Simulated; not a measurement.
**Collinear magnetic orders of LaCr2Si2C**

Aim: find out whether LaCr2Si2C carries moments, and which collinear order costs least.

Program: an electronic-structure code. Level of theory: PBEsol; plane-wave spin-polarised DFT, collinear, default PAW files, self-consistent single point. Results are calculated unless marked as measured.

This is a report of a sequence of runs, with most program output left out.

### Step 1. Set-up

It takes space group P4/mmm (No. 123, tetragonal). Conventional cell: a = 4.063 Å, b = 4.063 Å, c = 5.430 Å, α = 90.00°, β = 90.00°, γ = 90.00°. Nearest to La lie 2 C at 2.71 Å and 8 Si at 3.12 Å. Nearest to Cr lie 2 C at 2.03 Å and 4 Si at 2.52 Å. Nearest to Si lie 2 Si at 2.44 to 2.99 Å and 4 Cr at 2.52 Å and 4 La at 3.12 Å. Nearest to C lie 4 Cr at 2.03 Å and 2 La at 2.71 Å. Farther neighbours are not listed.

### Step 2. Run 1 (ferro ++)

The first start has every moment pointing the same way.

The input, input.yaml:

```yaml
crystal:
  lattice:
    - [4.063, 0.0, 0.0]
    - [0.0, 4.063, 0.0]
    - [0.0, 0.0, 5.43]
  atoms:
    - { symbol: La, position: [0.0, 0.0, 0.0] }
    - { symbol: Cr, position: [0.0, 0.5, 0.5], spin: 2.5 }
    - { symbol: Cr, position: [0.5, 0.0, 0.5], spin: 2.5 }
    - { symbol: Si, position: [0.5, 0.5, 0.77530299] }
    - { symbol: Si, position: [0.5, 0.5, 0.22469701] }
    - { symbol: C, position: [0.0, 0.0, 0.5] }
magnetization:
  spin_polarized: true
kpoints:
  mp_grid: { grid: [12, 12, 8] }
hamiltonian:
  xc: pbesol
scf:
  occupations: { method: fermi_dirac, width: 0.1 }
checkpoint:
  write: ground.run
  compress: false
  write_wavefunctions: false
  write_every: 100000
```

Command:

```
dft run input.yaml --threads 8 --pin off --max-ram 15360MiB --backend cpu --events-out ev --progress --plain --runs-dir out
```

Elapsed: 13 s, on 8 threads of Arm Neoverse V2, shared host; peak memory 1 GiB.

Site moment by atom:

```csv
atom,site moment (μB)
La1,-0.014
Cr2,0.698
Cr3,0.698
Si4,-0.028
Si5,-0.028
C6,-0.095
```

The run ends ferromagnetic, with moments up to 0.698 μB.

### Step 3. Start 2: antiferro +−

Opposed moments come next; the k mesh has the same density, so that energies compare.

input.yaml, as its differences from that of step 2:

```diff
@@ -8,3 +8,3 @@
     - { symbol: Cr, position: [0.0, 0.5, 0.5], spin: 2.5 }
-    - { symbol: Cr, position: [0.5, 0.0, 0.5], spin: 2.5 }
+    - { symbol: Cr, position: [0.5, 0.0, 0.5], spin: -2.5 }
     - { symbol: Si, position: [0.5, 0.5, 0.77530299] }
```

Elapsed: 79 s, on 8 threads; peak memory 1.4 GiB.

Site moment by atom:

```csv
atom,site moment (μB)
La1,-0.014
Cr2,0.698
Cr3,0.698
Si4,-0.028
Si5,-0.028
C6,-0.095
```

The run ends ferromagnetic, with moments up to 0.698 μB; some typed moments turned over.

### Step 4. Run 3 (antiferro q=(1/2,1/2,1/2) +−+−)

Wavevectors q are in fractions of the reciprocal vectors of the first cell as typed.

The cell is doubled to 12 atoms to hold this order.

input.yaml, the sections that differ from step 3:

```yaml
crystal:
  lattice:
    - [8.126, 0.0, 0.0]
    - [4.063, 4.063, 0.0]
    - [4.063, 0.0, 5.43]
  atoms:
    - { symbol: La, position: [0.0, 0.0, 0.0] }
    - { symbol: La, position: [0.5, 0.0, 0.0] }
    - { symbol: Cr, position: [0.5, 0.5, 0.5], spin: 2.5 }
    - { symbol: Cr, position: [0.0, 0.5, 0.5], spin: -2.5 }
    - { symbol: Cr, position: [0.0, 0.0, 0.5], spin: 2.5 }
    - { symbol: Cr, position: [0.5, 0.0, 0.5], spin: -2.5 }
    - { symbol: Si, position: [0.612348505, 0.5, 0.77530299] }
    - { symbol: Si, position: [0.112348505, 0.5, 0.77530299] }
    - { symbol: Si, position: [0.887651495, 0.5, 0.22469701] }
    - { symbol: Si, position: [0.387651495, 0.5, 0.22469701] }
    - { symbol: C, position: [0.75, 0.0, 0.5] }
    - { symbol: C, position: [0.25, 0.0, 0.5] }
kpoints:
  mp_grid: { grid: [11, 11, 11] }
# magnetization, hamiltonian, scf, checkpoint: as in step 3
```

Elapsed: 67 s, on 8 threads; peak memory 3.3 GiB; 8.2 min of CPU time.

Site moment by atom:

```csv
atom,site moment (μB)
La1,0.000
La2,0.000
Cr3,0.322
Cr4,-0.322
Cr5,0.322
Cr6,-0.322
Si7,0.000
Si8,0.000
Si9,0.000
Si10,0.000
C11,0.000
C12,0.000
```

The run ends antiferromagnetic, with moments up to 0.322 μB, 2.58 meV an atom above the first run in free energy.

### Step 5. Start 4: antiferro q=(0,1/2,0) +−+−

The cell is doubled to 12 atoms to hold this order.

This run holds the same structure in another cell (a 8.126 → 4.063 Å, b 5.746 → 8.126 Å, c 6.782 → 5.430 Å, α 64.9 → 90.0°, β 53.2 → 90.0°, γ 45.0 → 90.0°).

input.yaml, the sections that differ from step 4:

```yaml
crystal:
  lattice:
    - [4.063, 0.0, 0.0]
    - [0.0, 8.126, 0.0]
    - [0.0, 0.0, 5.43]
  atoms:
    - { symbol: La, position: [0.0, 0.0, 0.0] }
    - { symbol: La, position: [0.0, 0.5, 0.0] }
    - { symbol: Cr, position: [0.0, 0.25, 0.5], spin: 2.5 }
    - { symbol: Cr, position: [0.0, 0.75, 0.5], spin: -2.5 }
    - { symbol: Cr, position: [0.5, 0.0, 0.5], spin: 2.5 }
    - { symbol: Cr, position: [0.5, 0.5, 0.5], spin: -2.5 }
    - { symbol: Si, position: [0.5, 0.25, 0.77530299] }
    - { symbol: Si, position: [0.5, 0.75, 0.77530299] }
    - { symbol: Si, position: [0.5, 0.25, 0.22469701] }
    - { symbol: Si, position: [0.5, 0.75, 0.22469701] }
    - { symbol: C, position: [0.0, 0.0, 0.5] }
    - { symbol: C, position: [0.0, 0.5, 0.5] }
kpoints:
  mp_grid: { grid: [12, 6, 8] }
# magnetization, hamiltonian, scf, checkpoint: as in step 4
```

It took 5 min on 8 threads; peak memory 6.1 GiB.

The run was cut off at the time limit after its SCF loop had closed; no result of it is taken.

### Step 6. Start 5: antiferro q=(0,0,1/2) +−+−

The density is converged from the given moments; the state reached depends on that start.

The cell is doubled to 12 atoms to hold this order.

This run holds the same structure in another cell (a 8.126 → 4.063 Å, b 5.746 → 4.063 Å, c 6.782 → 10.860 Å, α 64.9 → 90.0°, β 53.2 → 90.0°, γ 45.0 → 90.0°).

input.yaml, the sections that differ from step 5:

```yaml
crystal:
  lattice:
    - [4.063, 0.0, 0.0]
    - [0.0, 4.063, 0.0]
    - [0.0, 0.0, 10.86]
  atoms:
    - { symbol: La, position: [0.0, 0.0, 0.0] }
    - { symbol: La, position: [0.0, 0.0, 0.5] }
    - { symbol: Cr, position: [0.0, 0.5, 0.25], spin: 2.5 }
    - { symbol: Cr, position: [0.0, 0.5, 0.75], spin: -2.5 }
    - { symbol: Cr, position: [0.5, 0.0, 0.25], spin: 2.5 }
    - { symbol: Cr, position: [0.5, 0.0, 0.75], spin: -2.5 }
    - { symbol: Si, position: [0.5, 0.5, 0.387651495] }
    - { symbol: Si, position: [0.5, 0.5, 0.887651495] }
    - { symbol: Si, position: [0.5, 0.5, 0.112348505] }
    - { symbol: Si, position: [0.5, 0.5, 0.612348505] }
    - { symbol: C, position: [0.0, 0.0, 0.25] }
    - { symbol: C, position: [0.0, 0.0, 0.75] }
kpoints:
  mp_grid: { grid: [12, 12, 4] }
# magnetization, hamiltonian, scf, checkpoint: as in step 5
```

Elapsed: 38 s, on 8 threads; peak memory 2 GiB; 4.7 min of CPU time.

The run ends antiferromagnetic, with moments up to 0.777 μB, 0.674 meV an atom below the first run in free energy.

### Step 7. Start 6: antiferro q=(1/2,1/2,0) +−+−

The cell is doubled to 12 atoms to hold this order.

This run holds the same structure in another cell (a 4.063 → 8.126 Å, b 4.063 → 5.746 Å, c 10.860 → 5.430 Å, γ 90.0 → 45.0°).

input.yaml, the sections that differ from step 6:

```yaml
crystal:
  lattice:
    - [8.126, 0.0, 0.0]
    - [4.063, 4.063, 0.0]
    - [0.0, 0.0, 5.43]
  atoms:
    - { symbol: La, position: [0.0, 0.0, 0.0] }
    - { symbol: La, position: [0.5, 0.0, 0.0] }
    - { symbol: Cr, position: [0.75, 0.5, 0.5], spin: 2.5 }
    - { symbol: Cr, position: [0.25, 0.5, 0.5], spin: -2.5 }
    - { symbol: Cr, position: [0.25, 0.0, 0.5], spin: 2.5 }
    - { symbol: Cr, position: [0.75, 0.0, 0.5], spin: -2.5 }
    - { symbol: Si, position: [0.0, 0.5, 0.77530299] }
    - { symbol: Si, position: [0.5, 0.5, 0.77530299] }
    - { symbol: Si, position: [0.0, 0.5, 0.22469701] }
    - { symbol: Si, position: [0.5, 0.5, 0.22469701] }
    - { symbol: C, position: [0.0, 0.0, 0.5] }
    - { symbol: C, position: [0.5, 0.0, 0.5] }
kpoints:
  mp_grid: { grid: [6, 12, 8] }
# magnetization, hamiltonian, scf, checkpoint: as in step 6
```

The job ended after 5 min (8 threads; peak memory 7.8 GiB).

The run was cut off at the time limit after its SCF loop had closed; no result of it is taken.

### Step 8. Energies of the orders

Lowest of the starts tried; no proof of the ground state; «order kept» is no where a typed moment turned over or fell under 0.15 μB. Ranking, by row:

```csv
typed order,final state,order kept,energy over the lowest (meV an atom),energy (meV a magnetic atom),largest moment (μB),net moment (μB a cell),atoms
"antiferro q=(0,0,1/2) +-+-",antiferromagnetic,yes,0,0,0.777,0,12
antiferro +-,ferromagnetic,no,0.674,2.021,0.698,1.472,6
ferro ++,ferromagnetic,yes,0.674,2.021,0.698,1.472,6
"antiferro q=(1/2,1/2,1/2) +-+-",antiferromagnetic,yes,3.252,9.757,0.322,0,12
```

### Step 9. Summary of results

| Property | Result |
| --- | --- |
| lowest state found | antiferromagnetic (typed antiferro q=(0,0,1/2) +−+−) |
| largest site moment in that state | 0.777 μB |
| net moment a cell in that state | 0 μB |
| next state | ferromagnetic, 2.02 meV a magnetic atom higher |

**Reading.** Of the runs that finished, the antiferromagnetic state from the start «antiferro q=(0,0,1/2) +−+−» lies lowest, with moments up to 0.777 μB, 2.0 meV a magnetic atom below the next, a ferromagnetic state. 1 of 4 starts lost or turned typed moments, so their energies belong to the state reached, not the one typed. Not in the ranking, since the run did not finish: «antiferro q=(0,1/2,0) +−+−» and «antiferro q=(1/2,1/2,0) +−+−».

**Limits.** The k meshes of the cells are not all equivalent, which blurs small differences. Only free energies at a smearing of 0.1 eV are compared; with states at the Fermi level the differences shift at zero width. Only 3 distinct collinear end states were compared; further patterns, canted and longer-period orders are not in the ranking. The cell is a database entry; whether it is the phase that this substance takes at low temperature was not checked, so the results belong to this structure alone.

[Logs and program files are shortened in this print: banners, set-up blocks, solver, clock and traceback lines can be left out without a mark of their own.]

[Logs are printed without paths, hosts, clocks, repeated set-up lines and the standing remarks that a program may print on its own settings, such as how far it seeks lower states.]

[Hosts, paths, dates, database ids (printed as entryN), source tags and the programs' standing remarks are cut or masked in the printed files.]

[Where a cell is said to come from a database of computed structures, the database is the Materials Project.]
